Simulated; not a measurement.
## Magnetic state of hypothetical LuCr2Sn2 from several starts

Aim: find out whether hypothetical LuCr2Sn2 carries moments, and which collinear order costs least.

Main program and level: unnamed code; PBEsol; plane-wave spin-polarised DFT, collinear, default PAW files, relaxation of atoms and cell.

Report form: the programs' logs are mostly left out.

In doubt: warnings of the run leave room for a lower electronic state (steps 4, 6), so energies may not be the lowest and differences between runs may mislead; couplings from runs with rigid moments are approximate, which bears on exchange couplings and what follows from them.

## Step 1: Set-up

Symmetry: I4/mmm, No. 139, tetragonal system. Conventional cell: a = 4.101 Å, b = 4.101 Å, c = 11.011 Å, α = 90.00°, β = 90.00°, γ = 90.00°. Nearest to Lu lie 8 Sn at 3.19 Å and 8 Cr at 3.43 Å. Nearest to Cr lie 4 Sn at 2.49 Å and 4 Cr at 2.90 Å and 4 Lu at 3.43 Å. Sn has 4 Cr at 2.49 Å and 1 Sn at 2.67 Å and 4 Lu at 3.19 Å nearest. invented: LaFe2Ge2 (I4/mmm) with Cr for Fe, Sn for Ge, Lu for La. Farther neighbours are not listed.

## Step 2: A first, coarse relaxation

Cell and atoms are relaxed together, until forces and stress fall under their thresholds.

Input file input.yaml:

```yaml
crystal:
  lattice:
    - [-2.050522, 2.050522, 5.505613]
    - [2.050522, -2.050522, 5.505613]
    - [2.050522, 2.050522, -5.505613]
  atoms:
    - { symbol: Lu, position: [0.0, 0.0, 0.0] }
    - { symbol: Cr, position: [0.75, 0.25, 0.5], spin: 2.5 }
    - { symbol: Cr, position: [0.25, 0.75, 0.5], spin: 2.5 }
    - { symbol: Sn, position: [0.62101412, 0.62101412, 0.0] }
    - { symbol: Sn, position: [0.37898588, 0.37898588, 0.0] }
magnetization:
  spin_polarized: true
kpoints:
  mp_grid: { grid: [10, 10, 10] }
hamiltonian:
  xc: pbesol
scf:
  occupations: { method: fermi_dirac, width: 0.05 }
  lower_state_search: "off"
relax:
  adjacent_minimum: "off"
  f_tol: 0.05
  max_steps: 40
  cell: { stress_tol: 0.5 }
```

Command:

```bash
$ dft run input.yaml --threads 2 --pin off --max-ram 5120MiB --backend cpu --events-out ev --progress --plain --runs-dir out
```

Elapsed: 3.3 min, on 2 threads of Arm Neoverse V2, shared host; peak memory 0.99 GiB; 6.4 min of CPU time.

Step by step:

```
step  energy less that of the first step (eV)  largest force component (eV/Å)  pressure (GPa)  volume (Å³)
   1                                   0.0000                          0.5911           10.38        92.60
   2                                  -0.3209                          0.6556            2.02       101.07
   3                                  -0.3521                          0.1997           -0.19       103.51
   4                                  -0.3563                          0.0051            0.06       103.18
  5*                                  -0.3635                          0.0025            0.14       103.18
```

Relaxation steps marked * repeat the geometry before them on a plane-wave basis chosen anew for their cell, so energy and pressure can jump there.

The run keeps the 16 symmetry operations that it works with, so distortions that break them were not tested.

```
conventional cell, symmetrised  before   after   change
                         a (Å)   4.101   4.209   +2.6 %
                         b (Å)   4.101   4.209   +2.6 %
                         c (Å)  11.011  11.649   +5.8 %
              volume (Å³/atom)   18.52   20.64  +11.4 %
```

The atoms that moved most (Å, as changes of fractional coordinates times the final cell):

```csv
atom,dx,dy,dz,length
Sn4,0.000,0.000,-0.032,0.032
Sn5,0.000,0.000,0.032,0.032
```

The relaxed structure:

```xyz
5
Lattice="-2.1044 2.1044 5.8247 2.1044 -2.1044 5.8247 2.1044 2.1044 -5.8247" Properties=species:S:1:pos:R:3 pbc="T T T"
Lu    0.0000    0.0000    0.0000
Cr    0.0000    2.1044    2.9124
Cr    2.1044    0.0000    2.9124
Sn    0.0000    0.0000    7.2024
Sn    0.0000    0.0000    4.4470
```

The relaxation ends with a largest force component of 0.0025 eV/Å and a pressure of 0.14 GPa.

## Step 3: Relaxation

This relaxation starts from the cell in which the run before ended, with a plane-wave basis chosen for that cell.

input.yaml, the sections that differ from step 2:

```yaml
crystal:
  lattice:
    - [-2.10438585, 2.10438585, 5.82470412]
    - [2.10438585, -2.10438585, 5.82470412]
    - [2.10438585, 2.10438585, -5.82470412]
  atoms:
    - { symbol: Lu, position: [0.0, 0.0, 0.0] }
    - { symbol: Cr, position: [0.75, 0.25, 0.5], spin: 2.5 }
    - { symbol: Cr, position: [0.25, 0.75, 0.5], spin: 2.5 }
    - { symbol: Sn, position: [0.61826421, 0.61826421, 0.0] }
    - { symbol: Sn, position: [0.38173579, 0.38173579, 0.0] }
kpoints:
  mp_grid: { grid: [12, 12, 12] }
relax:
  adjacent_minimum: "off"
  f_tol: 0.01
  max_steps: 60
  cell: {}
# magnetization, hamiltonian, scf: as in step 2
```

It took 4.3 min on 2 threads; peak memory 1.3 GiB.

Step by step:

| step | energy less that of the first step (eV) | largest force component (eV/Å) | pressure (GPa) | volume (Å³) |
| --- | --- | --- | --- | --- |
| 1 | 0.0000 | 0.0053 | 0.14 | 103.18 |
| 2 | -0.0004 | 0.0479 | -0.01 | 103.36 |
| 3 | -0.0005 | 0.0244 | -0.04 | 103.37 |
| 4 | -0.0006 | 0.0007 | 0.01 | 103.30 |
| 5* | -0.0006 | 0.0008 | 0.01 | 103.30 |

Relaxation steps marked * repeat the geometry before them on a plane-wave basis chosen anew for their cell, so energy and pressure can jump there.

The run keeps the 16 symmetry operations that it works with, so distortions that break them were not tested.

```
conventional cell, symmetrised  before   after  change
                         a (Å)   4.209   4.201  -0.2 %
                         b (Å)   4.209   4.201  -0.2 %
                         c (Å)  11.649  11.708  +0.5 %
              volume (Å³/atom)   20.64   20.66  +0.1 %
```

Final coordinates:

```xyz
5
Lattice="-2.1004 2.1004 5.8542 2.1004 -2.1004 5.8542 2.1004 2.1004 -5.8542" Properties=species:S:1:pos:R:3 pbc="T T T"
Lu    0.0000    0.0000    0.0000
Cr    0.0000    2.1004    2.9271
Cr    2.1004    0.0000    2.9271
Sn    0.0000    0.0000    7.2347
Sn    0.0000    0.0000    4.4737
```

The cell grew by 0.1 % in volume.

## Step 4: Start 1: ferro ++

The density is converged from the given moments; the state reached depends on that start.

All moments start parallel, the simplest order.

Input file input.yaml:

```yaml
crystal:
  lattice:
    - [-2.10036846, 2.10036846, 5.85421156]
    - [2.10036846, -2.10036846, 5.85421156]
    - [2.10036846, 2.10036846, -5.85421156]
  atoms:
    - { symbol: Lu, position: [0.0, 0.0, 0.0] }
    - { symbol: Cr, position: [0.75, 0.25, 0.5], spin: 2.5 }
    - { symbol: Cr, position: [0.25, 0.75, 0.5], spin: 2.5 }
    - { symbol: Sn, position: [0.61790476, 0.61790476, 0.0] }
    - { symbol: Sn, position: [0.38209524, 0.38209524, 0.0] }
magnetization:
  spin_polarized: true
kpoints:
  mp_grid: { grid: [12, 12, 12] }
hamiltonian:
  xc: pbesol
scf:
  occupations: { method: fermi_dirac, width: 0.05 }
checkpoint:
  write: ground.run
  compress: false
  write_wavefunctions: false
  write_every: 100000
output:
  write_density: true
  write_potential: true
  elf: true
  volumetric_format: npy
```

Run time: 98 s. Hardware: 2 threads; peak memory 1.3 GiB; 3.2 min of CPU time.

Site moment by atom:

```
atom  site moment (μB)
 Lu1             -0.09
 Cr2              2.62
 Cr3              2.62
 Sn4             -0.05
 Sn5             -0.05
```

The run ends ferromagnetic, with moments up to 2.62 μB.

Spin density in the ac plane of the conventional cell at fractional y = 0.000, with atoms of Lu and Cr and Sn within 0.2 Å of it.

Ten even steps from '0' (0.0 e/Å³) to '9' (3.1 e/Å³), each cell a mean:
```
00000000000000
00000000000000
00000000000000
00000000000000
00000122100000
00001379510000
00000257410000
00000011000000
00000000000000
00000000000000
00000000000000
00000000000000
00000000000000
00000000000000
00000000000000
00000000000000
00000122100000
00001379510000
00000257410000
00000011000000
00000000000000
00000000000000
00000000000000
00000000000000
```
Columns run along a (4.2 Å), rows up along c (11.7 Å), edges of the conventional cell, whose origin can differ from the input's. Atoms in or near the plane, at fractional coordinates: Lu at (0.00, 0.00), Cr at (0.50, 0.75), Cr at (0.50, 0.25), Sn at (0.00, 0.62), Sn at (0.00, 0.38).

Valence density in the ac plane of the conventional cell at fractional y = 0.000, with atoms of Lu and Cr and Sn within 0.2 Å of it. It is the smooth field of the valence electrons, not physical close to the nuclei.

Ten steps, logarithmic in the rise over the least value, from '_' (0 e/Å³) to '@' (35 e/Å³), each cell a mean:
```
@@##==..______________--**%%
==--..________________..::==
____________________________
____________________________
________..::==++==::________
________::++##%%##==..______
....__..::++####**--........
==--::......----::......::--
##**==::..__________..::++##
##**==..____________..::++##
==--::..______________..::--
....____________________....
......__________________....
++==::..______________..--++
%%**==::..__________..--++##
**++--....__________..::==**
::::......--==++==::......::
______..::++##%%##==..______
________::++####**--..______
__________..----::..________
____________________________
..________________________..
**++::..______________..--++
@@%%++::____________..--##@@
```
Columns run along a (4.2 Å), rows up along c (11.7 Å), edges of the conventional cell, whose origin can differ from the input's. Atoms in or near the plane, at fractional coordinates: Lu at (0.00, 0.00), Cr at (0.50, 0.75), Cr at (0.50, 0.25), Sn at (0.00, 0.62), Sn at (0.00, 0.38).

ELF in the ac plane of the conventional cell at fractional y = 0.000, with atoms of Lu and Cr and Sn within 0.2 Å of it. It is the smooth field of the valence electrons, not physical close to the nuclei.

Ten even steps from '0' (0.01) to '9' (0.89), each cell a mean:
```
99730122101589
65311233211146
11122333332111
22222211122222
33221355421233
33213799852233
34422689742343
22343233323332
00234322344310
00234433454310
22344432344332
44444322234444
33444322234433
12334433444321
00234433454310
01234321234320
33332355423433
44323799852244
33212689741233
33221233221233
11222222222221
21112333322112
87411122211367
99830012101699
```
Columns run along a (4.2 Å), rows up along c (11.7 Å), edges of the conventional cell, whose origin can differ from the input's. Atoms in or near the plane, at fractional coordinates: Lu at (0.00, 0.00), Cr at (0.50, 0.75), Cr at (0.50, 0.25), Sn at (0.00, 0.62), Sn at (0.00, 0.38).

## Step 5: Run 2 (antiferro +−)

Opposed moments come next; the k mesh has the same density, so that energies compare.

input.yaml, the sections that differ from step 4:

```yaml
crystal:
  lattice:
    - [-2.10036846, 2.10036846, 5.85421156]
    - [2.10036846, -2.10036846, 5.85421156]
    - [2.10036846, 2.10036846, -5.85421156]
  atoms:
    - { symbol: Lu, position: [0.0, 0.0, 0.0] }
    - { symbol: Cr, position: [0.75, 0.25, 0.5], spin: 2.5 }
    - { symbol: Cr, position: [0.25, 0.75, 0.5], spin: -2.5 }
    - { symbol: Sn, position: [0.61790476, 0.61790476, 0.0] }
    - { symbol: Sn, position: [0.38209524, 0.38209524, 0.0] }
# magnetization, kpoints, hamiltonian, scf, checkpoint: as in step 4
# output: removed
```

Elapsed: 2.1 min, on 2 threads; peak memory 1.3 GiB.

Site moment by atom:

```
atom  site moment (μB)
 Lu1              0.00
 Cr2              2.76
 Cr3             -2.76
 Sn4              0.00
 Sn5              0.00
```

The run ends antiferromagnetic, with moments up to 2.76 μB, 104 meV an atom below the first run in free energy.

## Step 6: Order 3, typed as antiferro q=(1/2,1/2,1/2) +−−+

Wavevectors q are in fractions of the reciprocal vectors of the first cell as typed.

The cell is doubled to 10 atoms to hold this order.

input.yaml, the sections that differ from step 5:

```yaml
crystal:
  lattice:
    - [-4.20073692, 4.20073692, 11.70842312]
    - [0.0, 0.0, 11.70842312]
    - [0.0, 4.20073692, 0.0]
  atoms:
    - { symbol: Lu, position: [0.0, 0.0, 0.0] }
    - { symbol: Lu, position: [0.5, 0.0, 0.0] }
    - { symbol: Cr, position: [0.0, 0.25, 0.5], spin: 2.5 }
    - { symbol: Cr, position: [0.5, 0.25, 0.5], spin: -2.5 }
    - { symbol: Cr, position: [0.5, 0.75, 0.5], spin: -2.5 }
    - { symbol: Cr, position: [0.0, 0.75, 0.5], spin: 2.5 }
    - { symbol: Sn, position: [0.0, 0.61790476, 0.0] }
    - { symbol: Sn, position: [0.5, 0.61790476, 0.0] }
    - { symbol: Sn, position: [0.0, 0.38209524, 0.0] }
    - { symbol: Sn, position: [0.5, 0.38209524, 0.0] }
kpoints:
  mp_grid: { grid: [6, 12, 12] }
# magnetization, hamiltonian, scf, checkpoint: as in step 5
```

Run time: 2.5 min. Hardware: 2 threads; peak memory 2.5 GiB; 5.1 min of CPU time.

Site moment by atom:

| atom | site moment (μB) |
| --- | --- |
| Lu1 | 0.00 |
| Lu2 | 0.00 |
| Cr3 | 2.74 |
| Cr4 | -2.74 |
| Cr5 | -2.74 |
| Cr6 | 2.74 |
| Sn7 | 0.00 |
| Sn8 | 0.00 |
| Sn9 | 0.00 |
| Sn10 | 0.00 |

The run ends antiferromagnetic, with moments up to 2.74 μB, 60.5 meV an atom below the first run in free energy.

## Step 7: Start 4: antiferro q=(0,1/2,0) +−+−

This order needs a doubled cell of 10 atoms.

This run holds the same structure in another cell (a 13.129 → 6.565 Å, b 11.708 → 13.129 Å, c 4.201 → 6.565 Å, α 90.0 → 142.7°, β 71.3 → 142.7°, γ 26.9 → 53.8°).

input.yaml, the sections that differ from step 6:

```yaml
crystal:
  lattice:
    - [-2.10036846, 2.10036846, 5.85421156]
    - [4.20073692, -4.20073692, 11.70842312]
    - [2.10036846, 2.10036846, -5.85421156]
  atoms:
    - { symbol: Lu, position: [0.0, 0.0, 0.0] }
    - { symbol: Lu, position: [0.0, 0.5, 0.0] }
    - { symbol: Cr, position: [0.75, 0.125, 0.5], spin: 2.5 }
    - { symbol: Cr, position: [0.75, 0.625, 0.5], spin: -2.5 }
    - { symbol: Cr, position: [0.25, 0.375, 0.5], spin: 2.5 }
    - { symbol: Cr, position: [0.25, 0.875, 0.5], spin: -2.5 }
    - { symbol: Sn, position: [0.61790476, 0.30895238, 0.0] }
    - { symbol: Sn, position: [0.61790476, 0.80895238, 0.0] }
    - { symbol: Sn, position: [0.38209524, 0.19104762, 0.0] }
    - { symbol: Sn, position: [0.38209524, 0.69104762, 0.0] }
kpoints:
  mp_grid: { grid: [12, 6, 12] }
# magnetization, hamiltonian, scf, checkpoint: as in step 6
```

Wall time 4 min (2 threads); peak memory 4 GiB.

Residual by cycle:

cycle, log10 residual and a bar from the least value:
```
        1        1.7 ##############################
        2        0.9 ##########################
        3       -0.2 ####################
        4       -0.4 ###################
        5       -1.0 ################
        6       -1.5 #############
        7       -2.9 ######
        8       -2.9 ######
        9       -4.1
```

The run was cut off at its time limit.

After 9 cycles the residual stands at 8.6e-5.

The program's message: “Error: SIGTERM received: cancelled by the caller after 9 completed SCF iterations”

## Step 8: Energies of the orders

Lowest of the starts tried; no proof of the ground state. Ranking, by row:

| typed order | final state | order kept | energy over the lowest (meV an atom) | energy (meV a magnetic atom) | largest moment (μB) | net moment (μB a cell) | atoms |
| --- | --- | --- | --- | --- | --- | --- | --- |
| antiferro +- | antiferromagnetic | yes | 0 | 0 | 2.765 | 0 | 5 |
| antiferro q=(1/2,1/2,1/2) +--+ | antiferromagnetic | yes | 43.99 | 110 | 2.738 | 0 | 10 |
| ferro ++ | ferromagnetic | yes | 104.5 | 261.2 | 2.616 | 5.495 | 5 |

## Step 9: Check by the couplings

Couplings from a run on the lowest state (rigid moments), for some of the shells:

```
 pair  distance (Å)  mean J (meV)  range within the shell (meV)
Cr–Cr          2.97         -29.7                             0
Cr–Cr          4.20          7.76                             0
Cr–Cr          5.85        -0.986                             0
Cr–Cr          5.94        -0.911                             0
Cr–Cr          6.56          2.01                             0
Cr–Cr          6.64         0.695                             0
Cr–Cr          7.21         -3.07                           1.4
Cr–Cr          8.34        -0.407                             0
```

With E = −Σ J e·e over ordered pairs, summed pair by pair out to 11.71 Å, the orders cost (meV a magnetic atom):

```
                   typed order  self-consistent  from the couplings
                  antiferro +-              0.0                 0.0
antiferro q=(1/2,1/2,1/2) +--+            110.0                90.8
                      ferro ++            261.2               283.9
```

## Step 10: What came out

| Item | Value |
| --- | --- |
| lowest state found | antiferromagnetic (typed antiferro +−) |
| largest site moment in that state | 2.76 μB |
| net moment a cell in that state | 0 μB |
| next state | antiferromagnetic, 110 meV a magnetic atom higher |

What this shows: Of the runs that finished, the antiferromagnetic state from the start «antiferro +−» lies lowest, with moments up to 2.76 μB, 110 meV a magnetic atom below the next, another antiferromagnetic state. The moments on Cr change by no more than 6 % between the orders, so they keep their size. The couplings rank the orders as the self-consistent runs do; the largest miss is 22.7 meV, on an order at 261 meV. Not in the ranking, since the run did not finish: «antiferro q=(0,1/2,0) +−+−». Over both relaxations the volume changed by +11.6 %. The shortest Cr–Cr distance went from 2.90 to 2.97 Å.

**Limits.** Only free energies at a smearing of 0.05 eV are compared; with states at the Fermi level the differences shift at zero width. Only the starts of this study were tried; further patterns, canted and longer-period orders are not in the ranking. The compound is invented; its stability against other structures was not tested.

[Logs and program files are shortened in this print: banners, set-up blocks, solver, clock and traceback lines can be left out without a mark of their own.]

[Logs are printed without paths, hosts, clocks, repeated set-up lines and the standing remarks that a program may print on its own settings, such as how far it seeks lower states.]

[Hosts, paths, dates, database ids (printed as entryN), source tags and the programs' standing remarks are cut or masked in the printed files.]

[Where a cell is said to come from a database of computed structures, the database is the Materials Project.]
